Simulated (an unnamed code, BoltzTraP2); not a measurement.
# Strain and the band edges of HfO2

What does a small strain do to the gap and valleys of HfO2?

Main program and level: unnamed code; DFT LDA, scalar-relativistic, plane waves, PAW.

## (1) Set-up

The structure is cubic, space group Fm-3m (No. 225). The conventional cell has a = 5.115 Å, b = 5.115 Å, c = 5.115 Å, α = 90.00°, β = 90.00°, γ = 90.00°. Hf has 8 O at 2.21 Å nearest. Nearest to O lie 4 Hf at 2.21 Å. Farther neighbours and most contacts between anions are not listed.

## (2) The cell as tabulated

The cell keeps its given size, so that the results do not carry the functional's error in volume. The pressure of -17 GPa is far more than such an error explains, so the entry or the level fits this crystal badly. Symmetry or small forces leave the ions in place.

File input.yaml:

```yaml
crystal:
  lattice:
    - [0.0, 2.5575, 2.5575]
    - [2.5575, 0.0, 2.5575]
    - [2.5575, 2.5575, 0.0]
  atoms:
    - { symbol: Hf, position: [0.0, 0.0, 0.0] }
    - { symbol: O, position: [0.25, 0.25, 0.25] }
    - { symbol: O, position: [0.75, 0.75, 0.75] }
kpoints:
  mp_grid: { grid: [8, 8, 8] }
hamiltonian:
  xc: lda
scf:
  occupations: { method: gaussian, width: 0.02 }
output:
  forces: true
  stress: true
  eigenvalues: true
  populations: true
  write_density: true
  write_potential: true
  elf: true
  volumetric_format: npy
```

Started as:

```
dft run input.yaml --threads 2 --pin off --max-ram 5120MiB --backend cpu --events-out ev --progress --plain --runs-dir out
```

Numbers of over 12 decimals in the logs are rounded to 6 here.

What it wrote:

```text
Engine: dft, aarch64-unknown-linux-gnu
Pseudopotentials: kind: paw
Pseudopotential: Hf, paw, valence charge 26, recommended cutoff 420 eV (normal), Hf.paw
Pseudopotential: O, paw, valence charge 6, recommended cutoff 420 eV (normal), O.paw
Functional definition: SPW92
  exchange = slater_x
  correlation = pw_c
Crystal: 3 atoms, lattice volume = 33.456 Å³
Basis set: ecut = 420 eV, 645 PW (Γ)
[...]
k-point 1: bands = [... 15 lower, 10.2520, 14.0425, 14.2221, 14.2221, 19.0328, 19.0328, 21.1390, 24.4810]
  k-point 2: bands = [... 15 lower, 11.2148, 13.1254, 13.7035, 13.7035, 19.4519, 19.4519, 21.8177, 23.9350]
  k-point 28: bands = [... 15 lower, 12.5616, 12.5616, 13.6983, 14.9185, 19.6648, 19.9717, 21.9073, 21.9073]
--- Löwdin populations: 3 sites ---
  site symbol       q [e]
     0     Hf     24.5780
     1      O      6.6609
     2      O      6.6609
  spilling = 0.002636 (of n_electrons = 38.000000)
[key lines of the parts left out:]
SCF converged after 7 iterations
Free energy (F): -16592.865878 eV
Fermi energy:    16.873440 eV
P = ⅓ Tr σ = -16.5481 GPa (-165.481 kbar)
```

It took 0.96 s on 2 threads of Arm Neoverse V2, shared host; peak memory 0.3 GiB; 1.7 s of CPU time.

Numbers from this step:

* free energy: -16592.8659 eV
* pressure: -16.55 GPa
* energy per atom: -5530.9553 eV
* volume per atom: 11.15 Å³
* VBM k: 0, -0.5, -0.5
* CBM k: 0, -0.5, -0.5
* gap on the ground-state mesh: 3.505 eV
* direct gap on the ground-state mesh: 3.505 eV

At this level the gap is 3.50 eV on the k-mesh of the self-consistent run, which can miss the band edges.

## (3) Curvature at the band edges

Central differences along 13 directions give the curvature at each extremum. Two step lengths are used, which the caption names.

input.yaml, the sections that differ from step 2:

```yaml
scf:
  occupations: { method: gaussian, width: 0.01 }
  n_extra_bands: 9
output:
  eigenvalues: true
  eigenstates:
    kpoints:
      - [0.0, -0.5, -0.5]
      - [0.0, -0.49674369, -0.49674369]
      - [0.00325631, -0.5, -0.49674369]
      - [0.00325631, -0.49674369, -0.5]
      - [0.002302559, -0.497697441, -0.495394882]
      - [-0.002302559, -0.497697441, -0.5]
      - [0.002302559, -0.495394882, -0.497697441]
      - [-0.002302559, -0.5, -0.497697441]
      [... 257 more points cut here ...]
checkpoint:
  read: start.run
  write: ck
  compress: false
  write_wavefunctions: false
  write_every: 100000
# crystal, kpoints, hamiltonian: as in step 2
```

What it wrote:

```text
[...]
Crystal: 3 atoms, lattice volume = 33.456 Å³
Basis set: ecut = 420 eV, 645 PW (Γ)
Bands: 28, of which v1, the nominal top of the filled ones, is band 19 counted from 1 (18 counted from 0)
Symmetry: 48 space group operations
[...]
k-points: 29 of 512
[...]
--- Band table (eV; the first three rows and the last of 29) ---
  k-point 0: bands = [... 15 lower, 9.8335, 14.5082, 14.5082, 14.5082, 18.7492, 18.7492, 20.5270, 25.1616, ... 5 higher]
  k-point 1: bands = [... 15 lower, 10.2520, 14.0426, 14.2221, 14.2221, 19.0328, 19.0328, 21.1390, 24.4810, ... 5 higher]
  k-point 2: bands = [... 15 lower, 11.2148, 13.1254, 13.7035, 13.7035, 19.4518, 19.4518, 21.8177, 23.9350, ... 5 higher]
  k-point 28: bands = [... 15 lower, 12.5616, 12.5616, 13.6983, 14.9185, 19.6647, 19.9716, 21.9073, 21.9073, ... 5 higher]
[key lines of the parts left out:]
SCF converged after 2 iterations
Free energy (F): -16592.865878 eV
Fermi energy:    16.873438 eV
```

The job ended after 3.7 s (2 threads; peak memory 0.35 GiB).

Numbers from this step:

* gap: 3.505 eV
* least direct gap at the extrema: 3.505 eV

Principal masses from central differences at 0.008 and 0.03 1/Å; none where several bands meet, where no mass tensor could be fitted or where the gap at the point is too small for a parabola. Band extrema:

```tsv
band	point	k1	k2	k3	valleys in the zone	degeneracy	E - E_VBM (eV)	direct gap there (eV)	m1 (m_e)	m2 (m_e)	m3 (m_e)	DOS mass of one valley (m_e)	conductivity mass (m_e)	non-parabolicity (1/eV)
conduction	X	0	-0.5	-0.5	3	1	3.505	3.505	0.709	0.709	1.18	0.839	0.817	-
conduction	Γ	0	0	0	1	2	3.628	4.241	-	-	-	-	-	-
conduction	Γ-K 0.68	0	0.2553	-0.2553	12	1	4.066	4.823	1.02	1.84	2.81	1.74	1.59	-
valence	X	0	-0.5	-0.5	3	1	0	3.505	0.284	3.15	3.15	1.41	0.722	-
valence	Γ-K 0.33	0	0.1241	-0.1241	12	1	-0.5843	4.583	0.264	2.73	23.8	2.58	0.716	-
```

The refined gap is 3.505 eV, within a few meV of the value on the ground-state mesh. Spin–orbit coupling is left out, and with these heavy atoms it can move the edges and change the masses.

## (4) Strained cell: uniform, +0.5 %

Uniform scaling of the cell gives the volume potentials and the stiffness against it.

The cell differs from the one that the last finished run ended in (a 3.617 → 3.635 Å, b 3.617 → 3.635 Å, c 3.617 → 3.635 Å).

File input.yaml:

```yaml
crystal:
  lattice:
    - [0.0, 2.5702875, 2.5702875]
    - [2.5702875, 0.0, 2.5702875]
    - [2.5702875, 2.5702875, 0.0]
  atoms:
    - { symbol: Hf, position: [0.0, 0.0, 0.0] }
    - { symbol: O, position: [0.25, 0.25, 0.25] }
    - { symbol: O, position: [0.75, 0.75, 0.75] }
kpoints:
  mp_grid: { grid: [6, 6, 6] }
hamiltonian:
  xc: lda
scf:
  occupations: { method: gaussian, width: 0.01 }
  n_extra_bands: 7
output:
  forces: true
  stress: true
  eigenvalues: true
  eigenstates:
    kpoints:
      - [0.0, 0.5, 0.5]
      - [0.5, 0.0, 0.5]
      - [0.5, 0.5, 0.0]
      - [0.0, 0.0, 0.0]
      - [0.0, -0.255331566, 0.255331566]
      - [-0.255331566, 0.0, 0.255331566]
      - [-0.255331566, 0.255331566, 0.0]
      - [-0.255331566, 0.489336868, -0.255331566]
      - [-0.255331566, -0.255331566, 0.489336868]
      - [0.489336868, -0.255331566, -0.255331566]
      - [0.0, 0.5, 0.5]
      - [0.5, 0.0, 0.5]
      - [0.5, 0.5, 0.0]
  write_potential: true
  volumetric_format: npy
```

What it wrote:

```text
[...]
Crystal: 3 atoms, lattice volume = 33.961 Å³
Basis set: ecut = 420 eV, 645 PW (Γ)
Bands: 26, of which v1, the nominal top of the filled ones, is band 19 counted from 1 (18 counted from 0)
Symmetry: 48 space group operations
[...]
k-points: 16 of 216
[...]
k-point 0: bands = [... 15 lower, 9.6295, 14.2196, 14.2196, 14.2196, 18.4204, 18.4204, 20.1150, 24.6874, ... 3 higher]
  k-point 1: bands = [... 15 lower, 10.3160, 13.4635, 13.7686, 13.7686, 18.8497, 18.8497, 21.0703, 23.6927, ... 3 higher]
  k-point 2: bands = [... 15 lower, 11.5911, 12.2843, 13.1773, 13.1773, 19.1893, 19.1893, 21.2857, 23.7961, ... 3 higher]
  k-point 15: bands = [... 15 lower, 11.8454, 12.7796, 13.3894, 14.6779, 18.9583, 19.8034, 21.2227, 21.8835, ... 3 higher]
[key lines of the parts left out:]
SCF converged after 7 iterations
Free energy (F): -16592.809207 eV
Fermi energy:    16.559489 eV
P = ⅓ Tr σ = -19.5824 GPa (-195.824 kbar)
```

Elapsed: 0.86 s, on 2 threads; peak memory 0.28 GiB.

A gap read on the k-mesh alone can miss the band edges.

From the run's Fermi level; bands 1 to 19 are filled. Levels at the listed points:

```tsv
k1	k2	k3	band 17 (eV)	band 18 (eV)	band 19 (eV)	band 20 (eV)	band 21 (eV)	band 22 (eV)
0	0.5	0.5	-3.267	-3.267	-1.734	1.734	3.388	4.484
0.5	0	0.5	-3.267	-3.267	-1.734	1.734	3.388	4.484
0.5	0.5	0	-3.267	-3.267	-1.734	1.734	3.388	4.484
0	0	0	-2.34	-2.34	-2.34	1.861	1.861	3.556
0	-0.2553	0.2553	-4.515	-3.693	-2.486	2.29	3.172	5.166
-0.2553	0	0.2553	-4.515	-3.693	-2.486	2.29	3.172	5.166
-0.2553	0.2553	0	-4.515	-3.693	-2.486	2.29	3.172	5.166
-0.2553	0.4893	-0.2553	-4.515	-3.693	-2.486	2.29	3.172	5.166
-0.2553	-0.2553	0.4893	-4.515	-3.693	-2.486	2.29	3.172	5.166
0.4893	-0.2553	-0.2553	-4.515	-3.693	-2.486	2.29	3.172	5.166
0	0.5	0.5	-3.267	-3.267	-1.734	1.734	3.388	4.484
0.5	0	0.5	-3.267	-3.267	-1.734	1.734	3.388	4.484
0.5	0.5	0	-3.267	-3.267	-1.734	1.734	3.388	4.484
```

The pressure is -19.58 GPa.

## (5) Strained cell: uniform, -0.5 %

The opposite sign, so that central differences cancel the even orders.

The cell differs from the one that the last finished run ended in (a 3.635 → 3.599 Å, b 3.635 → 3.599 Å, c 3.635 → 3.599 Å).

Changes to input.yaml since step 4:

```diff
@@ -2,5 +2,5 @@
   lattice:
-    - [0.0, 2.5702875, 2.5702875]
-    - [2.5702875, 0.0, 2.5702875]
-    - [2.5702875, 2.5702875, 0.0]
+    - [0.0, 2.5447125, 2.5447125]
+    - [2.5447125, 0.0, 2.5447125]
+    - [2.5447125, 2.5447125, 0.0]
   atoms:
```

What it wrote:

```text
[...]
Crystal: 3 atoms, lattice volume = 32.957 Å³
Basis set: ecut = 420 eV, 645 PW (Γ)
Bands: 26, of which v1, the nominal top of the filled ones, is band 19 counted from 1 (18 counted from 0)
Symmetry: 48 space group operations
[...]
k-points: 16 of 216
[...]
k-point 0: bands = [... 15 lower, 10.0413, 14.8025, 14.8025, 14.8025, 19.0832, 19.0832, 20.9456, 25.6449, ... 3 higher]
  k-point 1: bands = [... 15 lower, 10.7706, 14.0445, 14.3331, 14.3331, 19.5400, 19.5400, 21.8897, 24.5962, ... 3 higher]
  k-point 2: bands = [... 15 lower, 12.1088, 12.8463, 13.7324, 13.7324, 19.8982, 19.8982, 22.0721, 24.6989, ... 3 higher]
  k-point 15: bands = [... 15 lower, 12.3743, 13.3151, 13.9360, 15.2706, 19.6533, 20.5422, 22.0762, 22.7328, ... 3 higher]
[key lines of the parts left out:]
SCF converged after 7 iterations
Free energy (F): -16592.912976 eV
Fermi energy:    17.193243 eV
P = ⅓ Tr σ = -13.2829 GPa (-132.829 kbar)
```

It took 0.83 s on 2 threads; peak memory 0.28 GiB; 1.4 s of CPU time.

From the run's Fermi level; bands 1 to 19 are filled. Levels at the listed points:

```tsv
k1	k2	k3	band 17 (eV)	band 18 (eV)	band 19 (eV)	band 20 (eV)	band 21 (eV)	band 22 (eV)
0	0.5	0.5	-3.357	-3.357	-1.77	1.77	3.501	4.71
0.5	0	0.5	-3.357	-3.357	-1.77	1.77	3.501	4.71
0.5	0.5	0	-3.357	-3.357	-1.77	1.77	3.501	4.71
0	0	0	-2.391	-2.391	-2.391	1.89	1.89	3.752
0	-0.2553	0.2553	-4.634	-3.772	-2.533	2.337	3.278	5.352
-0.2553	0	0.2553	-4.634	-3.772	-2.533	2.337	3.278	5.352
-0.2553	0.2553	0	-4.634	-3.772	-2.533	2.337	3.278	5.352
-0.2553	0.4893	-0.2553	-4.634	-3.772	-2.533	2.337	3.278	5.352
-0.2553	-0.2553	0.4893	-4.634	-3.772	-2.533	2.337	3.278	5.352
0.4893	-0.2553	-0.2553	-4.634	-3.772	-2.533	2.337	3.278	5.352
0	0.5	0.5	-3.357	-3.357	-1.77	1.77	3.501	4.71
0.5	0	0.5	-3.357	-3.357	-1.77	1.77	3.501	4.71
0.5	0.5	0	-3.357	-3.357	-1.77	1.77	3.501	4.71
```

The pressure is -13.28 GPa.

The run ends at a pressure of -13.28 GPa.

## (6) Strained cell: along z, +0.5 %

A stretch along z lowers the symmetry: it can split degenerate edges and shift valleys on the z axis against those on x and y.

The cell differs from the one that the last finished run ended in (a 3.599 → 3.626 Å, b 3.599 → 3.626 Å, c 3.599 → 3.617 Å).

Changes to input.yaml since step 5:

```diff
@@ -2,5 +2,5 @@
   lattice:
-    - [0.0, 2.5447125, 2.5447125]
-    - [2.5447125, 0.0, 2.5447125]
-    - [2.5447125, 2.5447125, 0.0]
+    - [0.0, 2.5575, 2.5702875]
+    - [2.5575, 0.0, 2.5702875]
+    - [2.5575, 2.5575, 0.0]
   atoms:
```

What it wrote:

```text
[...]
Crystal: 3 atoms, lattice volume = 33.624 Å³
Basis set: ecut = 420 eV, 645 PW (Γ)
Bands: 26, of which v1, the nominal top of the filled ones, is band 19 counted from 1 (18 counted from 0)
Symmetry: 16 space group operations
[...]
k-points: 30 of 216
[...]
k-point 0: bands = [... 15 lower, 9.7692, 14.3689, 14.4332, 14.4332, 18.6124, 18.6646, 20.3907, 24.9971, ... 3 higher]
  k-point 1: bands = [... 15 lower, 10.4659, 13.6522, 13.9384, 13.9736, 19.0584, 19.0955, 21.3419, 23.9903, ... 3 higher]
  k-point 2: bands = [... 15 lower, 11.7618, 12.4690, 13.3497, 13.3701, 19.4226, 19.4231, 21.5457, 24.0931, ... 3 higher]
  k-point 29: bands = [... 15 lower, 11.5969, 13.4866, 13.4866, 14.9886, 18.5153, 20.1935, 21.2773, 22.8130, ... 3 higher]
[key lines of the parts left out:]
SCF converged after 7 iterations
Free energy (F): -16592.847275 eV
Fermi energy:    16.776254 eV
P = ⅓ Tr σ = -17.5811 GPa (-175.811 kbar)
```

The job ended after 1.2 s (2 threads; peak memory 0.29 GiB).

From the run's Fermi level; bands 1 to 19 are filled. Levels at the listed points:

```tsv
k1	k2	k3	band 17 (eV)	band 18 (eV)	band 19 (eV)	band 20 (eV)	band 21 (eV)	band 22 (eV)
0	0.5	0.5	-3.355	-3.269	-1.737	1.737	3.418	4.575
0.5	0	0.5	-3.355	-3.269	-1.737	1.737	3.418	4.575
0.5	0.5	0	-3.29	-3.29	-1.788	1.739	3.417	4.501
0	0	0	-2.407	-2.343	-2.343	1.836	1.888	3.615
0	-0.2553	0.2553	-4.569	-3.723	-2.491	2.284	3.201	5.243
-0.2553	0	0.2553	-4.569	-3.723	-2.491	2.284	3.201	5.243
-0.2553	0.2553	0	-4.551	-3.733	-2.547	2.326	3.194	5.173
-0.2553	0.4893	-0.2553	-4.569	-3.723	-2.491	2.284	3.201	5.243
-0.2553	-0.2553	0.4893	-4.551	-3.733	-2.547	2.326	3.194	5.173
0.4893	-0.2553	-0.2553	-4.569	-3.723	-2.491	2.284	3.201	5.243
0	0.5	0.5	-3.355	-3.269	-1.737	1.737	3.418	4.575
0.5	0	0.5	-3.355	-3.269	-1.737	1.737	3.418	4.575
0.5	0.5	0	-3.29	-3.29	-1.788	1.739	3.417	4.501
```

The run ends at a pressure of -17.58 GPa.

## (7) Strained cell: along z, -0.5 %

The same strain reversed: the difference of the two runs gives the linear term.

The cell differs from the one that the last finished run ended in (a 3.626 → 3.608 Å, b 3.626 → 3.608 Å, γ 59.8 → 60.2°).

Changes to input.yaml since step 6:

```diff
@@ -2,4 +2,4 @@
   lattice:
-    - [0.0, 2.5575, 2.5702875]
-    - [2.5575, 0.0, 2.5702875]
+    - [0.0, 2.5575, 2.5447125]
+    - [2.5575, 0.0, 2.5447125]
     - [2.5575, 2.5575, 0.0]
```

What it wrote:

```text
[...]
Crystal: 3 atoms, lattice volume = 33.289 Å³
Basis set: ecut = 420 eV, 645 PW (Γ)
Bands: 26, of which v1, the nominal top of the filled ones, is band 19 counted from 1 (18 counted from 0)
Symmetry: 16 space group operations
[...]
k-points: 30 of 216
[...]
k-point 0: bands = [... 15 lower, 9.9048, 14.5842, 14.5842, 14.6496, 18.8342, 18.8846, 20.6676, 25.3191, ... 3 higher]
  k-point 1: bands = [... 15 lower, 10.6174, 13.8461, 14.1240, 14.1644, 19.2891, 19.3250, 21.6150, 24.2915, ... 3 higher]
  k-point 2: bands = [... 15 lower, 11.9342, 12.6561, 13.5339, 13.5550, 19.6586, 19.6596, 21.8077, 24.3960, ... 3 higher]
  k-point 29: bands = [... 15 lower, 11.7645, 13.6377, 13.6377, 15.2558, 18.7371, 20.4422, 21.6630, 23.1370, ... 3 higher]
[key lines of the parts left out:]
SCF converged after 7 iterations
Free energy (F): -16592.881951 eV
Fermi energy:    16.996409 eV
P = ⅓ Tr σ = -15.4842 GPa (-154.842 kbar)
```

Elapsed: 1.1 s, on 2 threads; peak memory 0.29 GiB.

From the run's Fermi level; bands 1 to 19 are filled. Levels at the listed points:

```tsv
k1	k2	k3	band 17 (eV)	band 18 (eV)	band 19 (eV)	band 20 (eV)	band 21 (eV)	band 22 (eV)
0	0.5	0.5	-3.38	-3.292	-1.792	1.741	3.447	4.591
0.5	0	0.5	-3.38	-3.292	-1.792	1.741	3.447	4.591
0.5	0.5	0	-3.359	-3.359	-1.741	1.741	3.446	4.667
0	0	0	-2.412	-2.412	-2.347	1.838	1.888	3.671
0	-0.2553	0.2553	-4.606	-3.765	-2.554	2.318	3.223	5.249
-0.2553	0	0.2553	-4.606	-3.765	-2.554	2.318	3.223	5.249
-0.2553	0.2553	0	-4.624	-3.755	-2.495	2.276	3.229	5.32
-0.2553	0.4893	-0.2553	-4.606	-3.765	-2.554	2.318	3.223	5.249
-0.2553	-0.2553	0.4893	-4.624	-3.755	-2.495	2.276	3.229	5.32
0.4893	-0.2553	-0.2553	-4.606	-3.765	-2.554	2.318	3.223	5.249
0	0.5	0.5	-3.38	-3.292	-1.792	1.741	3.447	4.591
0.5	0	0.5	-3.38	-3.292	-1.792	1.741	3.447	4.591
0.5	0.5	0	-3.359	-3.359	-1.741	1.741	3.446	4.667
```

The run ends at a pressure of -15.48 GPa.

## (8) Strained cell: shear along [111], +0.5 %

A shear along [111] gives the trigonal potential and C44. The ions follow it, since the sublattices can shift against each other.

The cell differs from the one that the last finished run ended in (a 3.608 → 3.635 Å, b 3.608 → 3.635 Å, c 3.617 → 3.635 Å, α 59.9 → 59.3°, β 59.9 → 59.3°, γ 60.2 → 59.3°).

Changes to input.yaml since step 7:

```diff
@@ -2,5 +2,5 @@
   lattice:
-    - [0.0, 2.5575, 2.5447125]
-    - [2.5575, 0.0, 2.5447125]
-    - [2.5575, 2.5575, 0.0]
+    - [0.025575, 2.5702875, 2.5702875]
+    - [2.5702875, 0.025575, 2.5702875]
+    - [2.5702875, 2.5702875, 0.025575]
   atoms:
@@ -37 +37,5 @@
   volumetric_format: npy
+relax:
+  adjacent_minimum: "off"
+  f_tol: 0.002
+  max_steps: 30
```

What it wrote:

```text
[...]
k-point 31: bands = [... 15 lower, 12.0563, 12.4155, 13.3037, 13.3037, 19.4289, 19.4289, 21.6676, 23.7782, ... 3 higher]
--- Relaxed structure (3 steps of the walk, 3 accepted, 0 SCFs on fresh bases) ---
  F+E_penalty+E_count = -16592.86452677 eV   max|allowed force component| = 1.205e-5 eV/Å
  atoms:
    - { symbol: Hf, position: [0, 0, 0] }
    - { symbol: O, position: [0.249466, 0.249466, 0.249466] }
    - { symbol: O, position: [0.750534, 0.750534, 0.750534] }
[key lines of the parts left out:]
SCF converged after 4 iterations
Free energy (F): -16592.864527 eV
Fermi energy:    16.874496 eV
P = ⅓ Tr σ = -16.5023 GPa (-165.023 kbar)
```

It took 2.6 s on 2 threads; peak memory 0.31 GiB; 4.8 s of CPU time.

From the run's Fermi level; bands 1 to 19 are filled. Levels at the listed points:

```tsv
k1	k2	k3	band 17 (eV)	band 18 (eV)	band 19 (eV)	band 20 (eV)	band 21 (eV)	band 22 (eV)
0	0.5	0.5	-3.365	-3.261	-1.753	1.753	3.447	4.585
0.5	0	0.5	-3.365	-3.261	-1.753	1.753	3.447	4.585
0.5	0.5	0	-3.365	-3.261	-1.753	1.753	3.447	4.585
0	0	0	-2.375	-2.375	-2.346	1.877	1.877	3.654
0	-0.2553	0.2553	-4.604	-3.724	-2.53	2.352	3.211	5.271
-0.2553	0	0.2553	-4.604	-3.724	-2.53	2.352	3.211	5.271
-0.2553	0.2553	0	-4.604	-3.724	-2.53	2.352	3.211	5.271
-0.2553	0.4893	-0.2553	-4.545	-3.741	-2.491	2.28	3.24	5.241
-0.2553	-0.2553	0.4893	-4.545	-3.741	-2.491	2.28	3.24	5.241
0.4893	-0.2553	-0.2553	-4.545	-3.741	-2.491	2.28	3.24	5.241
0	0.5	0.5	-3.365	-3.261	-1.753	1.753	3.447	4.585
0.5	0	0.5	-3.365	-3.261	-1.753	1.753	3.447	4.585
0.5	0.5	0	-3.365	-3.261	-1.753	1.753	3.447	4.585
```

(Continued in part 2 of 2.)

[Launcher and loader lines and one remark on files are left out of these logs.]

[Logs are printed without paths, hosts, clocks, repeated set-up lines and the standing remarks that a program may print on its own settings, such as how far it seeks lower states.]

[Hosts, paths, dates, database ids (printed as entryN), source tags and the programs' standing remarks are cut or masked in the printed files.]
